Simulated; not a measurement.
## Phonon transport in ThP (Fm-3m)

How well does the lattice of ThP conduct heat?

Main program and level: unnamed code; DFT PBE, scalar-relativistic, plane waves, norm-conserving pseudopotentials (unnamed code's own file for Th).

## Step 1: The structure

Symmetry: Fm-3m, No. 225, cubic system. Conventional cell: a = 5.824 Å, b = 5.824 Å, c = 5.824 Å, α = 90.00°, β = 90.00°, γ = 90.00°. Nearest to Th lie 6 P at 2.91 Å. P has 6 Th at 2.91 Å nearest. Farther neighbours are not listed.

## Step 2: A first coarse run

Before spending time, one coarse run tells the gap and the pressure of the starting cell.

File input.yaml:

```yaml
crystal:
  lattice:
    - [0.0, 2.912, 2.912]
    - [2.912, 0.0, 2.912]
    - [2.912, 2.912, 0.0]
  atoms:
    - { symbol: Th, position: [0.5, 0.5, 0.5] }
    - { symbol: P, position: [0.0, 0.0, 0.0] }
kpoints:
  mp_grid: { grid: [6, 6, 6] }
hamiltonian:
  xc: pbe
  pseudopotentials: { kind: nc, accuracy: standard }
scf:
  occupations: { method: gaussian, width: 0.1 }
  lower_state_search: "off"
output:
  forces: true
  stress: true
  eigenvalues: true
```

On the command line:

```
> dft run input.yaml --threads 18 --pin off --max-ram 92160MiB --backend cuda --events-out ev --progress --plain --runs-dir out --max-vram 78GiB
```

Numbers of over 12 decimals in the logs are rounded to 6 here.

The log of the run:

```text
Engine: dft, aarch64-unknown-linux-gnu
Pseudopotentials: kind: nc
Pseudopotential: Th, nc, valence charge 22, recommended cutoff 950 eV (normal), Th.nc.paw
Pseudopotential: P, nc, valence charge 5, recommended cutoff 598.650497 eV (normal), P.nc.paw (PseudoDojo's, or run here from an input of PseudoDojo's; its table is named by hamiltonian.pseudopotentials.accuracy)
Functional definition: PBE
  parameter kappa = 0.804
  parameter beta = 0.066725
  exchange = pbe_x(kappa = kappa, mu = beta*pi^2/3)
  correlation = pbe_c(beta = beta)
device memory: the entry about to start is reckoned to put 1.3 GiB on a device that reports 172.9 GiB free (of which the cap on the GPU budget leaves the run 78.0 GiB)
GPU FFT provider: cuFFT
GPU libraries: cuBLAS 13.8.1, cuFFT 12.4.0, cuSOLVER 12.3.2
GPU matrix products: emulated (plane waves: as basis.precision tells), large ones in fixed point in workspaces of 1.00 GiB
Crystal: 2 atoms, lattice volume = 49.386 Å³
Basis set: ecut = 950 eV, 3287 PW (Γ), exchange–correlation on 90×90×90 points (8 copies of the dense FFT grid, shifted against one another)
Bands: 18, of which v1, the nominal top of the filled ones, is band 14 counted from 1 (13 counted from 0)
Symmetry: 48 space group operations
Space group: Fm-3m (ITA 225), of the structure as read, at distance tolerance 3.7e-5 Å
k-points: 16 of 216
Non-local potential: Th, projectors of the file, l = 0: 2, l = 1: 2, l = 2: 2, l = 3: 2
Non-local potential: P, projectors of the file, l = 0: 2, l = 1: 2, l = 2: 2
Initial density: superposition of atomic densities (chi_scale 0.1, normalization cell, long waves kept (reshape's long-wave potential 0.00 eV rms))
Initial wavefunctions: pseudopotential atomic-orbital guess
GPU buffer pool allocated for 91125 grid points (all kernels)
GPU transforms: local potential and band sums: pruned to the plane-wave sphere, on 45×45×45
Functional: x = pbe(κ = 0.804, μ = 0.219515), c = pbe(β = 0.066725)
SCF iter   1: F=—  HF=-4911.930816 eV  |F-HF|=—  |Δ(HF+E_count)|=         —  Δρ=2.52e-2  dr2=3.90e-1  ethr=3.10e-3  ⟨swp⟩=4.9  Hψ=1455  notcnv=0
preconditioner: auto → none  [insulator: Δε(μ)=0.113 eV  Ē_g=11.330 eV  σ=0.100 eV  W_gap=0.58  n_scr=14 (ndim 8)  ℏωp=20.5 eV  f_vac=0.000  D(μ)=0.89/eV (n_scr^D=0)  ε∞_Penn≈4.3]
SCF iter   2: F=—  HF=-4911.863895 eV  |F-HF|=—  |Δ(HF+E_count)|=   6.69e-2  Δρ=1.27e-2  dr2=6.04e-2  ethr=1.44e-3  ⟨swp⟩=3.0  Hψ=604  notcnv=0
SCF iter   3: F=—  HF=-4911.857605 eV  |F-HF|=—  |Δ(HF+E_count)|=   6.29e-3  Δρ=5.65e-3  dr2=1.30e-2  ethr=2.24e-4  ⟨swp⟩=4.0  Hψ=645  notcnv=0
SCF iter   4: F=—  HF=-4911.857502 eV  |F-HF|=—  |Δ(HF+E_count)|=   1.03e-4  Δρ=8.97e-4  dr2=2.02e-4  ethr=4.80e-5  ⟨swp⟩=2.0  Hψ=346  notcnv=0
SCF iter   5: F=—  HF=-4911.857339 eV  |F-HF|=—  |Δ(HF+E_count)|=   1.63e-4  Δρ=1.45e-4  dr2=4.66e-6  ethr=7.47e-7  ⟨swp⟩=2.7  Hψ=427  notcnv=0
SCF iter   6: F=—  HF=-4911.857649 eV  |F-HF|=—  |Δ(HF+E_count)|=   3.10e-4  Δρ=4.08e-5  dr2=1.55e-6  ethr=1.72e-8  ⟨swp⟩=2.4  Hψ=556  notcnv=0
SCF iter   7: F=—  HF=-4911.857648 eV  |F-HF|=—  |Δ(HF+E_count)|=   4.42e-7  Δρ=1.21e-5  dr2=1.31e-7  ethr=5.74e-9  ⟨swp⟩=2.2  Hψ=391  notcnv=0
SCF iter   8: F=-4911.857648 eV  HF=-4911.857648 eV  |F-HF|=1.77e-10  |Δ(HF+E_count)|=   2.75e-8  Δρ=6.27e-7  dr2=2.32e-10  ethr=3.70e-10  ⟨swp⟩=8.6  Hψ=2044  notcnv=0
SCF 1 converged in 8 iterations: F = -4911.857648 eV  dr2 = 2.32e-10
SCF converged after 8 iterations
Free energy (F): -4911.857648 eV
Harris-Foulkes:  -4911.857648 eV  (|F-HF|=1.77e-10)
Internal energy: -4911.853954 eV  (E = F + TS)
E sigma→0 (E₀):  -4911.855801 eV
Entropy (-TS):   -0.003695 eV (-1.847 meV/atom)
Fermi energy:    15.416736 eV
--- Per-component energies (eV) ---
  E_band       = -647.374321
  E_kinetic    = 1747.880428
  E_local      = -3678.128877  (includes V_loc(G=0)·N_el)
  E_nonlocal   = -362.003697
  E_hartree    = 1109.231531
  E_xc         = -547.466023
  E_vxc        = -573.586105  (∫ρ·V_xc dr)
  E_ewald      = -3181.367316
  E_smearing   = -0.003695  (= −TS)
  E_closure    = -0.000000  (closes the sum)
  Σ components = -4911.857648   (vs F -4911.857648, Δ=0.00e0)
--- Forces (eV/Å), atoms counted from 1 ---
  atom   1  Th     0.00000000    -0.00000000     0.00000000
  atom   2  P      0.00000000    -0.00000000     0.00000000
  max |Σ_I F_I| component: 5.79e-23 eV/Å
--- Stress (GPa, compression-positive) ---
        2.099715      -0.000000       0.000000
       -0.000000       2.099715       0.000000
        0.000000       0.000000       2.099715
  P = ⅓ Tr σ = 2.0997 GPa (20.997 kbar)
--- Band table (eV; the first three rows and the last of 16) ---
  k-point 0: bands = [... 10 lower, 13.6382, 13.6382, 13.6382, 15.4864, 15.4864, 15.4864, 16.5593, 16.6155]
  k-point 1: bands = [... 10 lower, 12.5229, 12.9973, 12.9973, 15.3438, 15.8509, 15.8509, 17.1428, 17.1428]
  k-point 2: bands = [... 10 lower, 10.8979, 12.1775, 12.1775, 15.7457, 16.5669, 16.5669, 17.5575, 17.5575]
  k-point 15: bands = [... 10 lower, 12.1804, 13.0122, 13.2629, 14.9809, 16.6922, 17.3799, 17.5115, 17.5463]
```

Wall time 0.91 s (1 × NVIDIA GB200 with 18 threads of Arm Neoverse V2, shared host); peak memory 0.98 GiB.

Reading the cycles: dr2 is the Hartree energy of the density residual (eV), the measure of convergence; HF is the Harris–Foulkes estimate of the energy, which meets the free energy F at convergence.

Numbers from this step:

```
pressure          : 2.100 GPa
volume per atom   : 24.69 Å³/atom
gap on the k-mesh : 0 eV
```

The start is under 2.1 GPa at this level and looks like a metal on this mesh.

## Step 3: The given cell once more, occupations Gaussian, smearing width 0.1 eV

The cell is kept at the size of the database entry and symmetry fixes every atom, so there is nothing to relax; the run only refines mesh or occupations.

Edit input.yaml of step 2 so:

```diff
@@ -9,3 +9,3 @@
 kpoints:
-  mp_grid: { grid: [6, 6, 6] }
+  mp_grid: { grid: [12, 12, 12] }
 hamiltonian:
```

The mesh is denser.

The log of the run:

```text
[...]
GPU FFT provider: cuFFT
GPU libraries: cuBLAS 13.8.1, cuFFT 12.4.0, cuSOLVER 12.3.2
[...]
Crystal: 2 atoms, lattice volume = 49.386 Å³
Basis set: ecut = 950 eV, 3287 PW (Γ), exchange–correlation on 90×90×90 points (8 copies of the dense FFT grid, shifted against one another)
Bands: 18, of which v1, the nominal top of the filled ones, is band 14 counted from 1 (13 counted from 0)
Symmetry: 48 space group operations
[...]
k-points: 72 of 1728
[...]
GPU buffer pool allocated for 91125 grid points (all kernels)
[...]
SCF iter   1: F=—  HF=-4911.917894 eV  |F-HF|=—  |Δ(HF+E_count)|=         —  Δρ=2.49e-2  dr2=3.80e-1  ethr=3.10e-3  ⟨swp⟩=5.4  Hψ=6565  notcnv=0
[...]
SCF iter   7: F=-4911.848735 eV  HF=-4911.848735 eV  |F-HF|=4.83e-9  |Δ(HF+E_count)|=   3.23e-7  Δρ=1.57e-5  dr2=2.60e-8  ethr=3.70e-10  ⟨swp⟩=10.0  Hψ=9405  notcnv=0
SCF 1 converged in 7 iterations: F = -4911.848735 eV  dr2 = 2.60e-8
SCF converged after 7 iterations
Free energy (F): -4911.848735 eV
[...]
Internal energy: -4911.843909 eV  (E = F + TS)
E sigma→0 (E₀):  -4911.846322 eV
Entropy (-TS):   -0.004826 eV (-2.413 meV/atom)
Fermi energy:    15.324706 eV
[...]
--- Stress (GPa, compression-positive) ---
        2.041015      -0.000000       0.000000
       -0.000000       2.041015      -0.000000
        0.000000      -0.000000       2.041015
  P = ⅓ Tr σ = 2.0410 GPa (20.410 kbar)
--- Band table (eV; the first three rows and the last of 72) ---
  k-point 0: bands = [... 10 lower, 13.6319, 13.6319, 13.6319, 15.4862, 15.4862, 15.4862, 16.5584, 16.6138]
  k-point 1: bands = [... 10 lower, 13.2853, 13.4294, 13.4294, 15.4059, 15.5864, 15.5864, 16.7946, 16.7946]
  k-point 2: bands = [... 10 lower, 12.5177, 12.9916, 12.9916, 15.3431, 15.8504, 15.8504, 17.1409, 17.1409]
  k-point 71: bands = [... 10 lower, 11.7295, 13.0843, 13.0843, 15.8924, 15.8924, 17.4436, 17.4436, 17.5570]
```

Elapsed: 1 s, on 1 × NVIDIA GB200 with 18 threads; peak memory 0.98 GiB; 2.1 s of CPU time.

Numbers from this step:

```yaml
pressure: 2.041 GPa
```

The static pressure at this volume is 2.0 GPa, so this functional's own equilibrium cell is larger.

## Step 4: The given cell once more, occupations Methfessel-Paxton, smearing width 0.2 eV

The cell is kept at the size of the database entry and symmetry fixes every atom, so there is nothing to relax; the run only refines mesh or occupations.

Edit input.yaml of step 3 so:

```diff
@@ -14,3 +14,3 @@
 scf:
-  occupations: { method: gaussian, width: 0.1 }
+  occupations: { method: methfessel_paxton, width: 0.2 }
   lower_state_search: "off"
```

The log of the run:

```text
[...]
GPU FFT provider: cuFFT
GPU libraries: cuBLAS 13.8.1, cuFFT 12.4.0, cuSOLVER 12.3.2
[...]
Crystal: 2 atoms, lattice volume = 49.386 Å³
Basis set: ecut = 950 eV, 3287 PW (Γ), exchange–correlation on 90×90×90 points (8 copies of the dense FFT grid, shifted against one another)
Bands: 18, of which v1, the nominal top of the filled ones, is band 14 counted from 1 (13 counted from 0)
Symmetry: 48 space group operations
[...]
k-points: 72 of 1728
[...]
GPU buffer pool allocated for 91125 grid points (all kernels)
[...]
SCF iter   1: F=—  HF=-4911.914952 eV  |F-HF|=—  |Δ(HF+E_count)|=         —  Δρ=2.49e-2  dr2=3.80e-1  ethr=3.10e-3  ⟨swp⟩=4.7  Hψ=6179  notcnv=0
[...]
SCF iter   7: F=-4911.845728 eV  HF=-4911.845728 eV  |F-HF|=3.18e-9  |Δ(HF+E_count)|=   3.06e-7  S|Δr|=    0.00e0  Δρ=1.42e-5  dr2=2.09e-8  ethr=3.70e-10  ⟨swp⟩=10.7  Hψ=9909  notcnv=0
SCF 1 converged in 7 iterations: F = -4911.845728 eV  dr2 = 2.09e-8
SCF converged after 7 iterations
Stability not checked: this state was not tested for a lower state beside it, because cold or Methfessel-Paxton smearing, or corrected tetrahedra, fill the levels in a way that the test cannot read (fill_not_monotonic; see scf.lower_state_search)
Free energy (F): -4911.845728 eV
[...]
Internal energy: -4911.848051 eV  (E = F + TS)
E sigma→0 (E₀):  -4911.846309 eV
Entropy (-TS):   0.002323 eV (1.161 meV/atom)
Fermi energy:    15.313972 eV
[...]
--- Stress (GPa, compression-positive) ---
        2.027753       0.000000      -0.000000
        0.000000       2.027753       0.000000
        0.000000      -0.000000       2.027753
  P = ⅓ Tr σ = 2.0278 GPa (20.278 kbar)
--- Band table (eV; the first three rows and the last of 72) ---
  k-point 0: bands = [... 10 lower, 13.6318, 13.6318, 13.6318, 15.4860, 15.4860, 15.4860, 16.5576, 16.6135]
  k-point 1: bands = [... 10 lower, 13.2852, 13.4294, 13.4294, 15.4057, 15.5862, 15.5862, 16.7942, 16.7942]
  k-point 2: bands = [... 10 lower, 12.5177, 12.9916, 12.9916, 15.3427, 15.8501, 15.8501, 17.1402, 17.1402]
  k-point 71: bands = [... 10 lower, 11.7295, 13.0843, 13.0843, 15.8919, 15.8919, 17.4424, 17.4424, 17.5559]
```

Elapsed: 1 s, on 1 × NVIDIA GB200 with 18 threads; peak memory 0.97 GiB; 2 s of CPU time.

This step gave:

* pressure: 2.028 GPa

The static pressure at this volume is 2.0 GPa, so this functional's own equilibrium cell is larger.

[end of part 1 of 2]

[Logs are printed without paths, hosts, clocks, repeated set-up lines and the standing remarks that a program may print on its own settings, such as how far it seeks lower states.]

[Hosts, paths, dates, database ids (printed as entryN), source tags and the programs' standing remarks are cut or masked in the printed files.]

[A step with changed settings may run another functional than the one named; its input shows which.]

[Pressures of single members of a volume series are the stress at the run's cutoff; with an incomplete basis they can lie off −dE/dV of the same runs, and they are not shown converged.]
